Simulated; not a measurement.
# SmAg (Pm-3m): phonon inputs changed

Which inputs matter for the phonons of SmAg (Pm-3m), and which break the run?

Method: DFT PBEsol, scalar-relativistic, plane waves, PAW.

In doubt: a part-filled 4f shell, where there is one, can sit in one of many states, so energies may not be the lowest and differences between runs may mislead; derivatives with an open 4f shell can jump between states, which bears on forces and vibrations.

## Step 1: Starting point

It takes space group Pm-3m (No. 221, cubic). The conventional cell has a = 3.695 Å, b = 3.695 Å, c = 3.695 Å, α = 90.00°, β = 90.00°, γ = 90.00°. Nearest to Sm lie 8 Ag at 3.20 Å. Nearest to Ag lie 8 Sm at 3.20 Å. Farther neighbours are not listed.

As a file:

```cif
data_structure
_symmetry_space_group_name_H-M 'Pm-3m'
_symmetry_Int_Tables_number 221
_cell_length_a 3.6950
_cell_length_b 3.6950
_cell_length_c 3.6950
_cell_angle_alpha 90.000
_cell_angle_beta 90.000
_cell_angle_gamma 90.000
_cell_volume 50.45
loop_
_atom_site_label
_atom_site_type_symbol
_atom_site_symmetry_multiplicity
_atom_site_Wyckoff_symbol
_atom_site_fract_x
_atom_site_fract_y
_atom_site_fract_z
_atom_site_occupancy
Sm1 Sm 1 b 0.50000 0.50000 0.50000 1
Ag1 Ag 1 a 0.00000 0.00000 0.00000 1
```

## Step 2: Modes at Γ

The cell comes from relaxations at this level that are not shown. The zone centre comes first: it holds the modes that light can see, as far as symmetry allows. No field response is asked, since the mesh shows no gap.

Input file input.yaml:

```yaml
crystal:
  lattice:
    - [3.6950183369, 0.0, 0.0]
    - [0.0, 3.6950183369, 0.0]
    - [0.0, 0.0, 3.6950183369]
  atoms:
    - { symbol: Sm, position: [0.5, 0.5, 0.5], spin: 6.32 }
    - { symbol: Ag, position: [0.0, 0.0, 0.0] }
kpoints:
  mp_grid: { grid: [12, 12, 12] }
hamiltonian:
  xc: pbesol
scf:
  occupations: { method: gaussian, width: 0.15 }
output:
  eigenvalues: true
  populations: true
magnetization:
  spin_polarized: true
phonons:
  method: dfpt
```

On the command line:

```sh
> dft run input.yaml --threads 8 --pin off --max-ram 14336MiB --backend cpu --events-out ev --progress --plain --runs-dir out
```

Numbers of over 12 decimals in the logs are rounded to 6 here.

Output:

```text
Warning: where an SCF of this run starts from atoms to list the orders of its open shells, Sm (site 0, from 0) starts with 5.22 μB on its 4f shell and 0.78 μB on its 5d shell, in the place of the 6.32 μB that the deck gives it: its open shells can hold no more by Hund's first rule. To start from spheres of the given moment, type scf.initial_density.shell_occupations: []
Sm: projections on atomic orbitals take those of the free atom [Kr 4d10] 4f6 5s2 5p6 5d0 6s2, of charge +0.00 (hamiltonian.pseudopotentials.projection_atoms); the dataset's partial waves leave at most 1.0e-3 of an orbital's norm unspanned inside its sphere
Engine: dft, x86_64-unknown-linux-gnu
Pseudopotentials: kind: paw
Pseudopotential: Sm, paw, valence charge 16, recommended cutoff 420 eV (normal), Sm.paw
Pseudopotential: Ag, paw, valence charge 19, recommended cutoff 420 eV (normal), Ag.paw
Functional definition: PBEsol
  exchange = pbesol_x
  correlation = pbesol_c
Crystal: 2 atoms, lattice volume = 50.449 Å³
Basis set: ecut = 420 eV, 1021 PW (Γ), exchange–correlation on 50×50×50 points (8 copies of the dense FFT grid, shifted against one another)
Bands: 25, of which v1, the nominal top of the filled ones, is band 18 counted from 1 (17 counted from 0)
Symmetry: 48 space group operations
Space group: Pm-3m (ITA 221), of the structure as read, at distance tolerance 3.7e-5 Å
Magnetic group: BNS 221.92 (UNI 1594), of the structure as read, at distance tolerance 3.7e-5 Å
k-points: 84 of 1728
Non-local potential: Sm, projectors of the file, l = 0: 3, l = 1: 2, l = 2: 2, l = 3: 3
Non-local potential: Ag, projectors of the file, l = 0: 3, l = 1: 2, l = 2: 2, l = 3: 1
PAW form: soft (Blöchl's): semilocal exchange-correlation on the pseudo side does not see the compensation charge
PAW frozen core: Sm, regenerated for the run's functional, and the local potential with it (the file was generated under x = pbe(κ = 0.804, μ = 0.219515), c = pbe(β = 0.066725))
PAW frozen core: Ag, regenerated for the run's functional, and the local potential with it (the file was generated under x = pbe(κ = 0.804, μ = 0.219515), c = pbe(β = 0.066725))
PAW one-centre angular grid: Sm, 590 points (default); XC on 64 Gauss nodes
PAW one-centre angular grid: Ag, 590 points (default); XC on 64 Gauss nodes
Initial density: superposition of atomic densities (chi_scale 0.1, normalization cell, long waves kept (reshape's long-wave potential 0.00 eV rms))
Starting moments: Σ|m| = 6.32 μB on 1 of 2 sites
Initial wavefunctions: pseudopotential atomic-orbital guess
Functional: x = pbesol(κ = 0.804, μ = 0.123457), c = pbesol(β = 0.046)
SCF 1 converged in 12 iterations: F = -15667.536797 eV  dr2 = 1.95e-8
  greatest PAW one-centre occupation: 1.001 electrons in one spin orbital (limit 2), on the Ag atom at site 1 (counted from 0), in its partial waves of l = 0
a single point of the input's cell can leave the moments in the input for a lower state (scf.lower_state_search): this run first made a single point of its cell. This run's own SCFs start from the density of the state that the single point found, with the moments in the input. The single point stayed on the moments in the input.
k-points: 196 of 1728 (irreducible under 8 space group operations, time reversal used)
Initial density: read from a saved state, or passed on in memory by an earlier SCF of this step, an earlier step, the calling program or the single point that the run made first
Stability of the state it starts from, as read at its close in the collinear treatment: not read negative (Ritz values of 1 − χ₀K, real part plus size of imaginary part, from 0.45 to 0.79, by its mixing steps under the symmetry group of the SCF that read it); its run was given moments
Starting moments: Σ|m| = 6.32 μB on 1 of 2 sites; this step starts from the density that it was given
iter 1 solved again at ethr=5.87e-9 eV; its pass at ethr=3.10e-3 eV (dr2=2.05e-6 eV) is discarded
SCF iter   1: F=—  HF=-15667.536797 eV  |F-HF|=—  |Δ(HF+E_count)|=         —  Δρ=1.95e-6 (↑1.95e-6 ↓1.52e-6)  dr2=5.83e-9  dr2_m=1.56e-10  M=6.153 μB ∫|m|=6.158 μB  β_m=0.65  ethr=5.87e-9  ⟨swp⟩=4.0  Hψ=70293  notcnv=0
preconditioner: auto → Kerker (q_TF=auto, 2.567 Å⁻¹)  [metal: Δε(μ)=0.001 eV  Ē_g=9.390 eV  σ=0.150 eV  W_gap=0.00  n_scr=18 (ndim 8)  ℏωp=26.1 eV  f_vac=0.000  D(μ)=9.09/eV (n_scr^D=170)]
spin=Collinear: Kerker preconditioning applied to the charge; magnetization (m = ρ↑ − ρ↓) channel mixes plain (no charge-response kernel on spin).
SCF iter   2: F=—  HF=-15667.536797 eV  |F-HF|=—  |Δ(HF+E_count)|=   3.68e-8  Δρ=1.06e-6 (↑1.06e-6 ↓7.04e-7)  dr2=8.43e-10  dr2_m=9.07e-11  M=6.153 μB ∫|m|=6.158 μB  β_m=0.40  ethr=1.66e-11  ⟨swp⟩=2.0  Hψ=16791  notcnv=0
SCF iter   3: F=—  HF=-15667.536797 eV  |F-HF|=—  |Δ(HF+E_count)|=  7.64e-11  Δρ=4.37e-7 (↑4.37e-7 ↓2.88e-7)  dr2=1.42e-10  dr2_m=2.41e-11  M=6.153 μB ∫|m|=6.158 μB  β_m=0.70  ethr=2.41e-12  ⟨swp⟩=2.5  Hψ=16006  notcnv=0
SCF iter   4: F=—  HF=-15667.536797 eV  |F-HF|=—  |Δ(HF+E_count)|=  1.15e-10  Δρ=2.71e-7 (↑2.71e-7 ↓8.30e-8)  dr2=3.96e-11  dr2_m=7.55e-12  M=6.153 μB ∫|m|=6.158 μB  β_m=0.62  ethr=1.00e-12  ⟨swp⟩=2.1  Hψ=12758  notcnv=0
SCF iter   5: F=—  HF=-15667.536797 eV  |F-HF|=—  |Δ(HF+E_count)|=  1.64e-11  Δρ=9.69e-8 (↑9.69e-8 ↓3.78e-8)  dr2=6.58e-12  dr2_m=8.90e-13  M=6.153 μB ∫|m|=6.158 μB  β_m=0.81  ethr=1.00e-12  ⟨swp⟩=1.5  Hψ=10742  notcnv=0
SCF iter   6: F=—  HF=-15667.536797 eV  |F-HF|=—  |Δ(HF+E_count)|=  1.46e-11  Δρ=4.88e-8 (↑4.88e-8 ↓2.06e-8)  dr2=2.30e-12  dr2_m=2.43e-13  M=6.153 μB ∫|m|=6.158 μB  β_m=0.90  ethr=1.00e-12  ⟨swp⟩=1.0  Hψ=9802  notcnv=0
SCF iter   7: F=—  HF=-15667.536797 eV  |F-HF|=—  |Δ(HF+E_count)|=  5.46e-12  Δρ=2.49e-8 (↑2.49e-8 ↓1.74e-8)  dr2=1.11e-12  dr2_m=5.61e-14  M=6.153 μB ∫|m|=6.158 μB  β_m=0.95  ethr=1.00e-12  ⟨swp⟩=1.0  Hψ=9800  notcnv=0
SCF iter   8: F=-15667.536797 eV  HF=-15667.536797 eV  |F-HF|=3.64e-12  |Δ(HF+E_count)|=  1.82e-12  Δρ=4.92e-8 (↑4.92e-8 ↓5.26e-9)  dr2=1.07e-12  dr2_m=2.93e-13  M=6.153 μB ∫|m|=6.158 μB  ethr=1.00e-12  ⟨swp⟩=3.8  Hψ=35758  notcnv=0
SCF 2 converged in 8 iterations: F = -15667.536797 eV  dr2 = 1.07e-12
DFPT response loops at Γ: preconditioner auto → Kerker (q_TF=auto, 2.567 Å⁻¹) (partly filled bands, converged f_vac=0.000); β = 1.00, the filter's whole step (`scf.mixing.beta` (0.30) is not read by the response loops under this deck's `scf.mixing.preconditioner`; to damp them name `kerker` or `kerker_dos`, under which they read `scf.mixing.beta`, and type it under 1.00, their step now; both keys bind the ground state too); Broyden in place of MSR1
SCF converged after 8 iterations
Magnetization: 6.1531 μB (20.5766 up, 14.4234 down)
Absolute magnetization: 6.1620 μB (∫|ρ↑−ρ↓|, with the PAW one-centre terms)
Spin contamination: 0.0206 ħ² per cell (⟨S²⟩ above its minimum at these occupations)
Per-site moments (μB) at R_I (Å): [(5.743416, 1.319992), (0.077304, 1.319992)]
Free energy (F): -15667.536797 eV
Harris-Foulkes:  -15667.536797 eV  (|F-HF|=3.64e-12)
Internal energy: -15667.434503 eV  (E = F + TS)
E sigma→0 (E₀):  -15667.485650 eV
Entropy (-TS):   -0.102294 eV (-51.147 meV/atom)
Fermi energy:    13.726581 eV
--- Per-component energies (eV) ---
  E_band       = -284.726165
  E_kinetic    = 862.096362
  E_local      = -4092.335327  (includes V_loc(G=0)·N_el)
  E_nonlocal   = 486.794030
  E_hartree    = 1757.329040
  E_xc         = -358.459967
  E_vxc        = -426.165327  (∫ρ·V_xc dr)
  E_paw        = -9962.532797  (= ΣΔE_a)
  E_vpaw       = -629.774296  (= ΣTr[D̂ρ^β])
  E_aug_tail   = 0.000285  (compensation charges beyond the density's cutoff)
  E_ewald      = -4361.160626
  E_core_change = 0.834497  (= ΣΔE_core)
  E_smearing   = -0.102294  (= −TS)
  E_closure    = 0.000000  (closes the sum)
  Σ components = -15667.536797   (vs F -15667.536797, Δ=0.00e0)
--- Band table (eV; the first three rows and the last of 392) ---
  k-point 0 ↑: bands = [... 14 lower, 13.4247, 13.4443, 13.4443, 13.4443, 13.6125, 13.6125, 13.6125, 14.3996, ... 3 higher]
  k-point 1 ↑: bands = [... 14 lower, 13.4276, 13.4286, 13.4505, 13.4505, 13.6128, 13.6180, 13.6180, 14.3805, ... 3 higher]
  k-point 2 ↑: bands = [... 14 lower, 13.3901, 13.4357, 13.4687, 13.4687, 13.6139, 13.6331, 13.6331, 14.3266, ... 3 higher]
  k-point 195 ↓: bands = [... 14 lower, 12.8426, 12.8426, 14.9141, 17.3375, 17.3375, 17.3375, 17.3749, 17.3749, ... 3 higher]
--- Phonons (Γ-DFPT): 2 representative perturbations + reference, on 196 of 1728 k-points (Σ response iterations 6) ---
  k mesh reduced under 8 symmetry operations, with k and −k counted as one. Each operation leaves every solved perturbation unchanged. A smaller set is not used because it would not reduce the number of displacements times k-points to solve
  ASR residual: 1.253e-4 → 0.000e0 eV/Å²; symmetrization residual: 1.752e-5 eV/Å²
  ASR residual per site (eV/Å²): 4.76e-5 1.25e-4
  Γ frequencies (cm⁻¹): 0.00 0.00 0.00 106.75 106.75 106.75
  non-analytic LO–TO correction: not included (Born effective charges unavailable; polar crystals: no LO–TO splitting at Γ)
--- Löwdin populations: 2 sites ---
  site symbol       q [e]    m [muB]
     0     Sm     16.3698     6.1217
     1     Ag     18.5454     0.0021
  spilling = 0.002422 (of n_electrons = 35.000000)
```

Run time: 11 s. Hardware: 8 threads of AMD EPYC 9R45, shared host; peak memory 1.5 GiB.

This step gave:

```
magnetization                                           : 6.153 μB
absolute magnetization                                  : 6.162 μB
site moments                                            : 5.743, 0.07730 μB
volume per atom                                         : 25.22 Å³
gap on the k-mesh                                       : 0 eV
sum-rule residual before enforcement                    : 1.25e-4 eV/Å²
point group                                             : m-3m
highest optical mode at the zone centre (no LO-TO term) : 106.8 cm⁻¹
lowest optical zone-centre mode                         : 106.8 cm⁻¹
```

Patterns of degenerate modes are one choice out of their space. The modes at Γ (shares of kinetic energy by element, %):

| mode | frequency (cm⁻¹) | symmetry | Sm % | Ag % |
| --- | --- | --- | --- | --- |
| 1 | 0.0 | acoustic | 58 | 42 |
| 2 | 0.0 | acoustic | 58 | 42 |
| 3 | 0.0 | acoustic | 58 | 42 |
| 4 | 106.8 | T1u | 42 | 58 |
| 5 | 106.8 | T1u | 42 | 58 |
| 6 | 106.8 | T1u | 42 | 58 |

Displacements in mode 5 (106.8 cm⁻¹), the largest set to 1:
```
Sm1  0.00 -0.72  0.00
Ag2  0.00  1.00  0.00
```

Before it was imposed, the acoustic sum rule was missed by 1.3e-4 eV/Å². Small misses are needed for a sound result but don't prove that mesh and cutoff are converged. The lowest optical mode is real, 107 cm⁻¹.

## Step 3: Phonons on a q mesh

Stability and thermal properties need the whole zone. Linear response on a 4×4×4 q mesh gives force constants as far as a supercell of that size would.

Edit input.yaml of step 2 so:

```diff
@@ -21 +21,8 @@
   method: dfpt
+  qmesh: [4, 4, 4]
+  temperatures: { t_max: 1000, t_step: 50 }
+  qpath:
+    path:
+      - [[0.0, 0.0, 0.0], [0.0, 0.5, 0.0], [0.5, 0.5, 0.0], [0.0, 0.0, 0.0], [0.5, 0.5, 0.5], [0.0, 0.5, 0.0]]
+      - [[0.5, 0.5, 0.5], [0.5, 0.5, 0.0]]
+    npoints: 10
```

Output:

```text
[...]
Crystal: 2 atoms, lattice volume = 50.449 Å³
Basis set: ecut = 420 eV, 1021 PW (Γ), exchange–correlation on 50×50×50 points (8 copies of the dense FFT grid, shifted against one another)
Bands: 25, of which v1, the nominal top of the filled ones, is band 18 counted from 1 (17 counted from 0)
Symmetry: 48 space group operations
[...]
k-points: 84 of 1728
[...]
Starting moments: Σ|m| = 6.32 μB on 1 of 2 sites
[...]
SCF 1 converged in 12 iterations: F = -15667.536797 eV  dr2 = 1.95e-8
[...]
SCF iter   8: F=-15667.536797 eV  HF=-15667.536797 eV  |F-HF|=3.64e-12  |Δ(HF+E_count)|=    0.00e0  Δρ=9.07e-8 (↑9.07e-8 ↓9.98e-9)  dr2=4.49e-12  dr2_m=9.56e-13  M=6.153 μB ∫|m|=6.158 μB  ethr=1.00e-12  ⟨swp⟩=3.9  Hψ=15409  notcnv=0
SCF 2 converged in 8 iterations: F = -15667.536797 eV  dr2 = 4.49e-12
[...]
SCF iter   1: F=—  HF=-15667.536803 eV  |F-HF|=—  |Δ(HF+E_count)|=         —  Δρ=6.32e-7 (↑6.32e-7 ↓1.15e-7)  dr2=1.42e-10  dr2_m=6.01e-11  M=6.153 μB ∫|m|=6.158 μB  β_m=0.30  ethr=1.53e-8  ⟨swp⟩=3.3  Hψ=28461  notcnv=0
eigensolver tolerance schedule: the retry pair's looser diagonalisation over-reported the residual by 37834.33 of it (diagonalisation noise at 0.23 of the residual, at the tolerance the schedule requests for it); recorded, not acted on — ethr = c·dr2/N_el stays at c = 1.0e-1
[...]
SCF iter   2: F=—  HF=-15667.536797 eV  |F-HF|=—  |Δ(HF+E_count)|=   6.10e-6  Δρ=1.84e-6 (↑1.84e-6 ↓1.52e-7)  dr2=1.57e-9  dr2_m=4.17e-10  M=6.153 μB ∫|m|=6.158 μB  β_m=0.30  ethr=1.00e-12  ⟨swp⟩=3.1  Hψ=9836  notcnv=0
[...]
SCF iter   4: F=-15667.536797 eV  HF=-15667.536797 eV  |F-HF|=0.00e0  |Δ(HF+E_count)|=  3.64e-12  Δρ=1.02e-7 (↑1.02e-7 ↓2.51e-8)  dr2=2.94e-12  dr2_m=1.72e-12  M=6.153 μB ∫|m|=6.158 μB  ethr=1.00e-12  ⟨swp⟩=1.9  Hψ=9750  notcnv=0
SCF 3 converged in 4 iterations: F = -15667.536797 eV  dr2 = 2.94e-12
phonons: the bands overlap, so this run is a metal and interpolates without the dipole-dipole term. If the crystal is really an insulator or semiconductor, its LO-TO splitting is missing
NSCF: frozen V_eff on 84 k-points
[...]
DFPT response loops at q = (0, 0, 0) (fractional): preconditioner auto → Kerker (q_TF=auto, 2.567 Å⁻¹) (partly filled bands, converged f_vac=0.000); β = 1.00, the filter's whole step (`scf.mixing.beta` (0.30) is not read by the response loops under this deck's `scf.mixing.preconditioner`; to damp them name `kerker` or `kerker_dos`, under which they read `scf.mixing.beta`, and type it under 1.00, their step now; both keys bind the ground state too); Broyden in place of MSR1
[...]
SCF converged after 8 iterations
Magnetization: 6.1531 μB (20.5766 up, 14.4234 down)
Absolute magnetization: 6.1620 μB (∫|ρ↑−ρ↓|, with the PAW one-centre terms)
[...]
Per-site moments (μB) at R_I (Å): [(5.743417, 1.319992), (0.077304, 1.319992)]
Free energy (F): -15667.536797 eV
[...]
Internal energy: -15667.434503 eV  (E = F + TS)
E sigma→0 (E₀):  -15667.485650 eV
Entropy (-TS):   -0.102294 eV (-51.147 meV/atom)
Fermi energy:    13.726580 eV
[...]
--- Band table (eV; the first three rows and the last of 168) ---
  k-point 0 ↑: bands = [... 14 lower, 13.4247, 13.4443, 13.4443, 13.4443, 13.6125, 13.6125, 13.6125, 14.3996, ... 3 higher]
  k-point 1 ↑: bands = [... 14 lower, 13.4276, 13.4286, 13.4505, 13.4505, 13.6128, 13.6180, 13.6180, 14.3805, ... 3 higher]
  k-point 2 ↑: bands = [... 14 lower, 13.3901, 13.4357, 13.4687, 13.4687, 13.6139, 13.6331, 13.6331, 14.3266, ... 3 higher]
  k-point 83 ↓: bands = [... 14 lower, 12.8426, 12.8426, 14.9141, 17.3375, 17.3375, 17.3375, 17.3749, 17.3749, ... 3 higher]
--- Phonons (Γ-DFPT): 2 representative perturbations + reference (Σ response iterations 6) ---
  ASR residual: 1.263e-4 → 0.000e0 eV/Å²; symmetrization residual: 1.973e-5 eV/Å²
  ASR residual per site (eV/Å²): 7.56e-5 1.26e-4
  Γ frequencies (cm⁻¹): 0.00 0.00 0.00 106.75 106.75 106.75
--- Phonons (arbitrary-q DFPT): 10 irreducible q on the 4×4×4 mesh ---
  q = [0.0000, 0.0000, 0.0000] (star 1, of the zone-centre solve; hermiticity 1.50e-5, symmetrization 2.30e-11): -0.00 0.00 0.00 106.75 106.75 106.75
  q = [0.0000, 0.0000, 0.2500] (star 6, 4 solved perturbations in 1848 linear systems a pass and spin channel, the states on 588 of 1728 k-point pairs; hermiticity 7.56e-6, symmetrization 1.03e-12): 38.93 38.93 53.93 98.69 98.69 100.82
[...]
q = [0.0000, 0.2500, -0.5000] (star 12, 6 solved perturbations on 588 of 1728 k-point pairs; hermiticity 1.15e-5, symmetrization 1.62e-13): 35.79 54.64 66.33 82.66 97.46 109.56
[...]
sum rule: each row above includes the acoustic sum rule's correction from the zone centre's row sums; it moved no ω² by more than (0.56 cm⁻¹)²
  mesh force constants: q→R imaginary residual 2.77e-18; ASR residual 1.263e-4 → 0.000e0 eV/Å²; symmetrization residual 1.332e-15 eV/Å²
  interpolated dispersion: 62 rows × 6 modes
  density of states and harmonic sums: on the 20×20×20 q-mesh, interpolated from the force constants of a 4×4×4 supercell (no non-analytic term)
  largest difference from the sums on the solved wave vectors: F 1.43e-2 eV, S 1.83e-5 and C_V 4.01e-6 eV/K
  zero-point energy: 0.027571 eV/cell   skipped modes (ω ≤ 0): 3   left out of the sums: 6.25e-5 of the cell's modes: C_V's classical limit lies that fraction below 3 k_B per atom; for a crystal, a wire or a layer, F and S can be off by more, and a phonons.interpolated_qmesh denser along its periods is the remedy for the sampling
--- Löwdin populations: 2 sites ---
  site symbol       q [e]    m [muB]
     0     Sm     16.3698     6.1217
     1     Ag     18.5454     0.0021
  spilling = 0.002422 (of n_electrons = 35.000000)
```

Run time: 4.1 min. Hardware: 8 threads; peak memory 5.6 GiB; 30 min of CPU time.

This step gave:

* sum-rule residual before enforcement: 1.26e-4 eV/Å²
* lowest frequency on the path: 0 cm⁻¹
* highest frequency on the path or at a solved wavevector: 113.2 cm⁻¹
* mean frequency: 74.1 cm⁻¹
* Debye temperature (second moment): 146 K
* logarithmic mean frequency: 68.5 cm⁻¹
* lowest mode on the q mesh (acoustic modes at Γ apart): 19.89 cm⁻¹
* zero-point energy per atom: 13.79 meV
* heat capacity at 300 K: 24.65 J/(mol atoms K)
* vibrational entropy at 300 K: 52.85 J/(mol atoms K)

Frequencies (cm⁻¹) solved at each irreducible wavevector; negative means imaginary. Frequencies by wavevector, by row:

| q in reciprocal lattice units | star | mode 1 | mode 2 | mode 3 | mode 4 | mode 5 | mode 6 |
| --- | --- | --- | --- | --- | --- | --- | --- |
| 0 0 0 | 1 | 0 | 0 | 0 | 106.8 | 106.8 | 106.8 |
| 0 0 0.25 | 6 | 38.9 | 38.9 | 53.9 | 98.7 | 98.7 | 100.8 |
| 0 0 -0.5 | 3 | 63.4 | 63.4 | 70.4 | 82.2 | 82.2 | 98.8 |
| 0 0.25 0.25 | 12 | 25.5 | 51.7 | 75.5 | 82.8 | 92.6 | 107.5 |
| 0 0.25 -0.5 | 12 | 35.8 | 54.6 | 66.3 | 82.7 | 97.5 | 109.6 |
| 0 -0.5 -0.5 | 3 | 19.9 | 19.9 | 65.9 | 83.1 | 113.2 | 113.2 |
| 0.25 0.25 0.25 | 8 | 46.9 | 46.9 | 61.9 | 90.9 | 99.9 | 99.9 |
| 0.25 0.25 -0.5 | 12 | 36.8 | 55 | 76.3 | 79.3 | 96.7 | 109.6 |
| 0.25 -0.5 -0.5 | 6 | 46.6 | 46.6 | 77.1 | 78.2 | 108.3 | 108.3 |
| -0.5 -0.5 -0.5 | 1 | 68.4 | 68.4 | 68.4 | 97.9 | 97.9 | 97.9 |

Symmetry leaves 10 wavevectors to solve. The lowest mode among them, the acoustic zeros apart, lies at q = (0, -0.5, -0.5) and is real, 19.9 cm⁻¹.

(Part 1 of 2 ends here.)

[Logs are printed without paths, hosts, clocks, repeated set-up lines and the standing remarks that a program may print on its own settings, such as how far it seeks lower states.]

[Hosts, paths, dates, database ids (printed as entryN), source tags and the programs' standing remarks are cut or masked in the printed files.]
